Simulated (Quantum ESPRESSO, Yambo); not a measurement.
# CdSe (Cadmoselite): Bethe-Salpeter spectra with Yambo, part 3 of 3

Aim: follow the lowest exciton of CdSe (Cadmoselite) as the mesh is refined.

Quantum ESPRESSO 7.5 and Yambo 5.3.0; PBE and many-body steps on it, plane waves. Known limits of the many-body steps: not at the basis limit; mesh may overstate the screening; no spin-orbit coupling in some runs; coarse k mesh; bindings not settled in the k mesh.

So far. Step 7 (Excitons): The lowest state lies at 1.095 eV, 0.074 eV under the direct gap. Step 8 (Empty states on the mesh, 3×3×4 mesh, 140 bands): On this mesh the gap is 0.588 eV.

The database entry behind the starting cell differs from later determinations by our own check (inner coordinate of an old entry), so it need not match the best structure at ambient conditions.

**10. k mesh (3×3×4)**

This step: Bethe-Salpeter equation on PBE with a scissors shift with spin-orbit coupling, plane waves, norm-conserving pseudopotentials.

bse5.in reads:

```
optics
bss
bse
em1s
dipoles
rim_cut
RandQpts= 1000000
RandGvec= 1 RL
Chimod= "HARTREE"
BSKmod= "SEX"
BSEmod= "resonant"
BSSmod= "d"
BSENGexx= 20 Ry
BSENGBlk= 4 Ry
% BSEQptR
 1 | 1 |
%
% BSEBands
 77 | 92 |
%
% BEnRange
 0 | 3 | eV
%
% BDmRange
 0.1 | 0.1 | eV
%
BEnSteps= 61
% BLongDir
 1 | 0 | 0 |
%
% BndsRnXs
 53 | 140 |
%
NGsBlkXs= 4 Ry
% LongDrXs
 1 | 1 | 1 |
%
% KfnQP_E
 0.581 | 1.0 | 1.0 |
%
WRbsWF
FFTGvecs= 47 Ry
```

The run is started by

```bash
$ OMP_NUM_THREADS=2 mpirun -n 4 yambo -F bse5.in -J bse5 -C bse5 > bse5.log
```

Output:

```text
 Yambo, version 5.3.0

 [02] CORE Variables Setup
 =========================

  [... cell, symmetries and grids as in the set-up ...]

  [02.05] Energies & Occupations
  ==============================

  [X] === General ===
  [X] Electronic Temperature                        :  0.000000  0.000000 [eV K]
  [X] Bosonic    Temperature                        :  0.000000  0.000000 [eV K]
  [X] Finite Temperature mode                       : no
  [X] El. density                                   :  0.78285E+24 [cm-3]
  [X] Fermi Level                                   :  8.217941 [eV]

  [X] === Gaps and Widths ===
  [X] Conduction Band Min                           :  0.588029 [eV]
  [X] Valence Band Max                              :  0.000000 [eV]
  [X] Filled Bands                                  :   88
  [X] Empty Bands                                   :   89  140
  [X] Direct Gap                                    :  0.588029 [eV]
  [X] Direct Gap localized at k                     :  1
  [X] Indirect Gap                                  :  0.588029 [eV]
  [X] Indirect Gap between kpts                     :  1  1
  [X] Last valence band width                       :  1.800892 [eV]
  [X] 1st conduction band width                     :  3.687993 [eV]

 [03] Transferred momenta grid and indexing
 ==========================================

 [BZ sampling] Q-grid is User defined and/or read from the database

 IBZ Q-points                                      :  10
 BZ  Q-points                                      :   36

 K/Q-points units:
 rlu = crystal or reduced units; cc = cartesian coordinates; iku = interal k-units

 Q [ 1]         [rlu]:  0.000000  0.000000  0.000000
 Q [ 2]         [rlu]:  0.000000  0.000000  0.250000
[...]
X matrix size                                    :  111
  X band range                                     :   53  140
  X e/h energy range                               : -1.000000 -1.000000 [eV]
  X Time ordering                                  : T
  X Hxc Kernel                                     : HARTREE
  X Drude frequency                                :  0.000000  0.000000
  X poles                                          :  100.0000 [o/o]
  RL vectors in the sum                            :   4079
  [r,Vnl] included                                 : yes
  Field direction                                  :  0.577350E-5  0.577350E-5  0.577350E-5
  BZ energy Double Grid                            : no
  BZ energy DbGd points                            : 0
  BZ Q point size factor                           : -1.000000
  X Optical Averaged directions                    : none

 [08] Bethe Salpeter Equation driver
 ===================================

  [08.01] Bethe Salpeter Equation @q1
  ===================================

   [08.01.01] Transition pre-analysis @q1
   ======================================

   [08.01.02] Transition Groups build-up @q1
   =========================================

   [BSK] Transition groups (total):  20
   [BSK] Size (resonant):  1728
   [BSK]         (total):  1728
   [BSK] N. of matrices :  1

   [08.01.03] Loading Dipoles @q1
   ==============================

   [08.01.04] Independent Particles properties @q1
   ===============================================

   ==========================================================

   [BSE] Exchange components :  1141
   [BSE] Correlation components :   111   513

    [08.01.05.01] Screened interaction header I/O
    =============================================

    [08.01.05.02] Main kernel loop
    ==============================

    [08.01.05.03] Wave-Function Phases
    ==================================

    [BSE] WF phases found       :  31.25000 [o/o]

   [08.01.06] BSE solver(s) @q1
   ============================

   [08.01.07] Diago Solver @q1
   ===========================

 [11] Game Over & Game summary
```

Numbers from this step:

```yaml
transitions_in_the_window: 1728
direct_gap_of_the_transition_levels: 1.169 eV
lowest_state: 1.083 eV
first_strong_exciton_over_a_fiftieth_of_the_strongest_listed: 1.088 eV
binding_of_the_lowest_state_below_the_direct_gap: 0.08606 eV
coulomb_term_of_one_mesh_cell: 0.08478 eV
```

The binding is 1.0 times the screened Coulomb term of one mesh cell (0.08 eV), so it is not shown settled.

The lowest state lies at 1.083 eV, 0.086 eV under the direct gap.

**11. Empty states on the mesh, 6×6×4 mesh, 140 bands**

This step: Quantum ESPRESSO 7.5; DFT, PBE with spin-orbit coupling, plane waves, norm-conserving pseudopotentials.

pw.in reads:

```
&control
  calculation = 'nscf'
  prefix = 'x'
  outdir = 'o'
  pseudo_dir = 'pseudo'
/
&system
  ibrav = 0
  nat = 4
  ntyp = 2
  ecutwfc = 104.0
  nbnd = 140
  force_symmorphic = .true.
  noncolin = .true.
  lspinorb = .true.
/
&electrons
  conv_thr = 1e-9
  electron_maxstep = 80
  diago_full_acc = .true.
  diago_thr_init = 5e-6
/
ATOMIC_SPECIES
  Cd 112.41 Cd.upf
  Se 78.971 Se.upf
CELL_PARAMETERS angstrom
  4.3000000000 -0.0000000000 0.0000000000
  -2.1500000000 3.7239092363 0.0000000000
  0.0000000000 0.0000000000 7.0200000000
ATOMIC_POSITIONS crystal
  Cd 0.3333333333 0.6666666667 0.0000000000
  Cd 0.6666666667 0.3333333333 0.5000000000
  Se 0.3333333333 0.6666666667 0.3850000000
  Se 0.6666666667 0.3333333333 0.8850000000
K_POINTS automatic
  6 6 4 0 0 0
```

The run is started by

```bash
$ OMP_NUM_THREADS=1 mpirun -n 8 pw.x -nk 4 -in pw.in > pw.out
```

Output:

```text
[banner, memory and clock lines left out]
Program PWSCF v.7.5 starts

     Atomic positions and unit cell read from directory:
     o/x.save/

     Message from routine setup:
     using ibrav=0 with symmetry is DISCOURAGED, use correct ibrav instead

     bravais-lattice index     =            0
     lattice parameter (alat)  =       8.1258  a.u.
     unit-cell volume          =     758.5798 (a.u.)^3
     number of atoms/cell      =            4
     number of atomic types    =            2
     number of electrons       =        88.00
[...]
k = 0.0000 0.0000-0.3063 ( 13604 PWs)   bands (ev):

  -198.8304-198.8304-198.8304-198.8304-142.3032-142.3032-142.3032-142.3032
  -136.4349-136.4349-136.4349-136.4349-136.4282-136.4282-136.4282-136.4282
[...]
0.7575   0.7575   0.7575   0.7575   5.5323   5.5323   5.5323   5.5323
     [... 6 further rows ...]
    23.3840  23.3840  23.3840  23.3840  28.5382  28.5382  28.5382  28.5382
    28.9926  28.9926  28.9926  28.9926

          k = 0.0000 0.1925 0.0000 ( 13569 PWs)   bands (ev):

     [... further k-points ...]

     highest occupied, lowest unoccupied level (ev):     8.2179    8.8060

     XML data file, pseudopotentials, collected wavefunctions
```

Wall time 81 s (8 MPI ranks); peak memory 1.9 GiB.

Numbers from this step:

```yaml
gap: 0.5880 eV
k_of_the_valence_top: 0, 0, 0
k_of_the_conduction_bottom: 0, 0, 0
least_direct_gap: 0.5880 eV
k_points_computed: 24
lowest_point_of_the_top_converged_band_above_the_valence_top: 18.11 eV
```

On this mesh the gap is 0.588 eV.

**12. Conversion and set-up**

This step: Yambo 5.3.0; conversion and set-up on PBE with spin-orbit coupling, plane waves, norm-conserving pseudopotentials.

The run is started by

```bash
$ (cd o/x.save; p2y > p2y.log; mv SAVE ../..); yambo > setup.log
```

Output:

```text
 Yambo, version 5.3.0

 [02] CORE Variables Setup
 =========================

  [02.01] Unit cells
  ==================

  Cell kind             :  HCP
  Atoms in the cell     :  Cd  Se
  number of Cd atoms    :  2
  number of Se atoms    :  2

  List of atomic masses
  Mass of Cd    :  112.4100
  Mass of Se    :  78.97100

  List of atomic coordinates    : [cc]
  Cd1       : -0.40629E-09   4.6914       0.0000      order 1
  Cd2       :  4.062911  2.345723  6.632939  order 2
  Se1       : -0.40629E-09   4.6914       5.1074      order 3
[...]
Q [ 1]         [rlu]:  0.000000  0.000000  0.000000
 Q [ 2]         [rlu]:  0.000000  0.000000  0.250000
 Q [ 3]         [rlu]:  0.000000  0.000000 -0.500000
[...]
Q [ 8]         [rlu]: -0.12136E-16  0.33333      0.25000
 Q [ 9]         [rlu]: -0.12136E-16  0.33333     -0.50000
 Q [10]         [rlu]:  0.18203E-16 -0.50000       0.0000
     [... 12 further rows ...]
 Q [23]         [rlu]:  0.12136E-16 -0.33333      0.25000
 Q [24]         [rlu]: -0.166667 -0.333333  0.250000

  [03.01] X indexes
  =================

   [03.01.01] Sigma indexes
   ========================

 [06] Game Over & Game summary
```

**13. k mesh (6×6×4)**

This step: Bethe-Salpeter equation on PBE with a scissors shift with spin-orbit coupling, plane waves, norm-conserving pseudopotentials.

bse7.in, as its differences from bse5.in of step 10:

```diff
@@ -18,3 +18,3 @@
 % BSEBands
- 77 | 92 |
+ 81 | 91 |
 %
```

The run is started by

```bash
$ OMP_NUM_THREADS=2 mpirun -n 4 yambo -F bse7.in -J bse7 -C bse7 > bse7.log
```

Output:

```text
 Yambo, version 5.3.0

 [02] CORE Variables Setup
 =========================

  [... cell, symmetries and grids as in the set-up ...]

  [02.05] Energies & Occupations
  ==============================

  [X] === General ===
  [X] Electronic Temperature                        :  0.000000  0.000000 [eV K]
  [X] Bosonic    Temperature                        :  0.000000  0.000000 [eV K]
  [X] Finite Temperature mode                       : no
  [X] El. density                                   :  0.78285E+24 [cm-3]
  [X] Fermi Level                                   :  8.217941 [eV]

  [X] === Gaps and Widths ===
  [X] Conduction Band Min                           :  0.588029 [eV]
  [X] Valence Band Max                              :  0.000000 [eV]
  [X] Filled Bands                                  :   88
  [X] Empty Bands                                   :   89  140
  [X] Direct Gap                                    :  0.588029 [eV]
  [X] Direct Gap localized at k                     :  1
  [X] Indirect Gap                                  :  0.588029 [eV]
  [X] Indirect Gap between kpts                     :  1  1
  [X] Last valence band width                       :  1.800892 [eV]
  [X] 1st conduction band width                     :  3.687993 [eV]

 [03] Transferred momenta grid and indexing
 ==========================================

 [BZ sampling] Q-grid is User defined and/or read from the database

 IBZ Q-points                                      :  24
 BZ  Q-points                                      :  144

 K/Q-points units:
 rlu = crystal or reduced units; cc = cartesian coordinates; iku = interal k-units

 Q [ 1]         [rlu]:  0.000000  0.000000  0.000000
 Q [ 2]         [rlu]:  0.000000  0.000000  0.250000
[...]
X matrix size                                    :  111
  X band range                                     :   53  140
  X e/h energy range                               : -1.000000 -1.000000 [eV]
  X Time ordering                                  : T
  X Hxc Kernel                                     : HARTREE
  X Drude frequency                                :  0.000000  0.000000
  X poles                                          :  100.0000 [o/o]
  RL vectors in the sum                            :   4079
  [r,Vnl] included                                 : yes
  Field direction                                  :  0.577350E-5  0.577350E-5  0.577350E-5
  BZ energy Double Grid                            : no
  BZ energy DbGd points                            : 0
  BZ Q point size factor                           : -1.000000
  X Optical Averaged directions                    : none

 [08] Bethe Salpeter Equation driver
 ===================================

  [08.01] Bethe Salpeter Equation @q1
  ===================================

   [08.01.01] Transition pre-analysis @q1
   ======================================

   [08.01.02] Transition Groups build-up @q1
   =========================================

   [BSK] Transition groups (total):   48
   [BSK] Size (resonant):   3456
   [BSK]         (total):   3456
   [BSK] N. of matrices :  1

   [08.01.03] Loading Dipoles @q1
   ==============================

   [08.01.04] Independent Particles properties @q1
   ===============================================

   ==========================================================

   [BSE] Exchange components :  1141
   [BSE] Correlation components :   111   513

    [08.01.05.01] Screened interaction header I/O
    =============================================

    [08.01.05.02] Main kernel loop
    ==============================

    [08.01.05.03] Wave-Function Phases
    ==================================

    [BSE] WF phases found       :  50.75758 [o/o]

   [08.01.06] BSE solver(s) @q1
   ============================

   [08.01.07] Diago Solver @q1
   ===========================

 [11] Game Over & Game summary
```

This step gave:

```
transitions in the window                                      : 3456
direct gap of the transition levels                            : 1.169 eV
lowest state                                                   : 1.056 eV
first strong exciton (over a fiftieth of the strongest listed) : 1.057 eV
binding of the lowest state below the direct gap               : 0.1135 eV
Coulomb term of one mesh cell                                  : 0.1346 eV
```

The binding is 0.84 times the screened Coulomb term of one mesh cell (0.13 eV), so it is not shown settled.

The lowest state lies at 1.056 eV, 0.113 eV under the direct gap.

The window of bands is narrower than in the first exciton run, so this row is not like for like with it.

The program warns that the window of bands cuts a degenerate level, which breaks the symmetry of states and spectrum.

**14. Spectrum in a wider window**

bse8.in reads:

```
optics
bss
bse
em1s
dipoles
rim_cut
RandQpts= 1000000
RandGvec= 1 RL
Chimod= "HARTREE"
BSKmod= "SEX"
BSEmod= "resonant"
BSSmod= "h"
BSENGexx= 20 Ry
BSENGBlk= 4 Ry
% BSEQptR
 1 | 1 |
%
% BSEBands
 77 | 92 |
%
% BEnRange
 0 | 6 | eV
%
% BDmRange
 0.1 | 0.1 | eV
%
BEnSteps= 121
% BLongDir
 1 | 0 | 0 |
%
% BndsRnXs
 53 | 140 |
%
NGsBlkXs= 4 Ry
% LongDrXs
 1 | 1 | 1 |
%
% KfnQP_E
 0.581 | 1.0 | 1.0 |
%
BSHayTrs= -0.02
FFTGvecs= 47 Ry
```

The run is started by

```bash
$ OMP_NUM_THREADS=2 mpirun -n 4 yambo -F bse8.in -J bse8,bse7_W -C bse8 > bse8.log
```

Output:

```text
 Yambo, version 5.3.0

 [02] CORE Variables Setup
 =========================

  [... cell, symmetries and grids as in the set-up ...]

  [02.05] Energies & Occupations
  ==============================

  [X] === General ===
  [X] Electronic Temperature                        :  0.000000  0.000000 [eV K]
  [X] Bosonic    Temperature                        :  0.000000  0.000000 [eV K]
  [X] Finite Temperature mode                       : no
  [X] El. density                                   :  0.78285E+24 [cm-3]
[...]
============================

   [08.01.07] Haydock Solver in the optics basis @q1 using the hermitian scheme
   ============================================================================

   Accuracy (requested)      : -0.020000 [o/o]

   [WARNING] [EPS_extend] Possible inaccuracy in the EPS prolungation

   [WARNING] [EPS_extend] Possible inaccuracy in the EPS prolungation

   [WARNING] [EPS_extend] Possible inaccuracy in the EPS prolungation

[...]
[WARNING] [EPS_extend] Possible inaccuracy in the EPS prolungation

   [WARNING] [EPS_extend] Possible inaccuracy in the EPS prolungation
   Iterations                :   81

 [11] Game Over & Game summary
```

This step gave:

```
transitions in the window           : 6912
direct gap of the transition levels : 1.169 eV
```

The ε₂ has structure finer than the step of the table below, so its rows give means over 0.2 eV, whole bins alone (the curve runs from 0 to 6 eV). Peaks (eV: height): BSE 1.05: 19.4, 3.20: 10.4, 4.05: 10.9, 5.40: 7.69; no electron-hole interaction 1.15: 16.7, 3.35: 7.89, 4.40: 10.1, 4.70: 10.8, 5.65: 11.8.

Field along x; broadening 0.1 eV; transition window only. Limits: finite bands, cutoff and mesh; exciton not shown settled in the k mesh. Table of ε₂ by photon energy; means over each step:

```
photon energy (eV)    BSE  no electron-hole interaction
               0.2  0.352                         0.250
               0.4  0.555                         0.370
               0.6   1.06                         0.628
               0.8   3.03                          1.38
               1.0   13.6                          5.47
               1.2   8.52                          13.2
               1.4   4.67                          4.53
               1.6   2.00                          3.07
               1.8   1.12                          1.11
               2.0   1.68                         0.881
               2.2   3.89                          1.87
               2.4   4.58                          2.75
               2.6   4.27                          3.11
               2.8   4.86                          2.80
               3.0   6.62                          2.79
               3.2   9.24                          4.56
               3.4   5.25                          7.07
               3.6   2.99                          4.52
               3.8   5.73                          2.18
               4.0   10.4                          3.41
               4.2   10.0                          6.63
               4.4   7.12                          9.20
               4.6   6.74                          8.54
               4.8   6.33                          9.44
               5.0   4.23                          8.06
               5.2   4.35                          5.32
               5.4   6.58                          6.22
               5.6   2.88                          10.5
               5.8   1.45                          6.34
```

**15. The runs together**

```
                       run   mesh  transitions  broadening (eV)  direct gap (eV)  lowest state (eV)  binding (eV)  mesh cell's term (eV)  tallest peak (eV)  height
                  excitons  3×3×2          864              0.1            1.169              1.095         0.074                  0.063               1.10     144
            k mesh (3×3×4)  3×3×4         1728              0.1            1.169              1.083         0.086                  0.085               1.10    80.0
            k mesh (6×6×4)  6×6×4         3456              0.1            1.169              1.056         0.113                  0.135               1.05    19.1
spectrum in a wider window  6×6×4         6912              0.1            1.169                  -             -                      -               1.05    19.4
```

**16. Summary of results**

| Property | Result |
| --- | --- |
| excitons | lowest state 1.095 eV (not settled in the k mesh) |
| k mesh (3×3×4) | lowest state 1.083 eV (not settled in the k mesh) |
| k mesh (6×6×4) | lowest state 1.056 eV (not settled in the k mesh) |
| spectrum in a wider window | tallest peak 1.1 eV |

On the 3×3×2 mesh the lowest exciton lies at 1.095 eV, 0.074 eV below the direct gap; one cell of the mesh carries a screened Coulomb term of 0.06 eV by a cubic estimate, rough for this lattice, so this binding is not shown settled. That state is dark or weak; the first strong one lies at 1.100 eV. Bindings below are those of the lowest state. k mesh (3×3×4), against «excitons (3×3×2)»: the lowest state moves by −0.012 eV. k mesh (6×6×4), against «k mesh (3×3×4)»: the lowest state moves by −0.027 eV (keys changed: BSEBands, the mesh and the band window). Spectrum in a wider window, against «k mesh (6×6×4)»: the tallest peak stays (keys changed: BSEBands, BSSmod, BEnRange, BSHayTrs, BEnSteps and the band window). Lines within a few meV of each other can be one level split by numerical noise, or distinct levels. Screening is static and electronic alone, and only transitions inside the band window count. The 3×3×2 mesh is coarse for this cell, which bears on the long-range parts of exchange and screening. The RPA ε∞ on this mesh reaches over 25; with a narrow direct gap a coarse mesh can overstate it, and the correction is then too small.

[Paths, hosts, dates, memory and timing lines, banners, echoed tables and standing remarks are left out of the program output.]

[Logs are printed without paths, hosts, clocks, repeated set-up lines and the standing remarks that a program may print on its own settings, such as how far it seeks lower states.]

[Runs of the session that timed out or met a known fault of the program may be left out.]

[Hosts, paths, dates, database ids (printed as entryN), source tags and the programs' standing remarks are cut or masked in the printed files.]
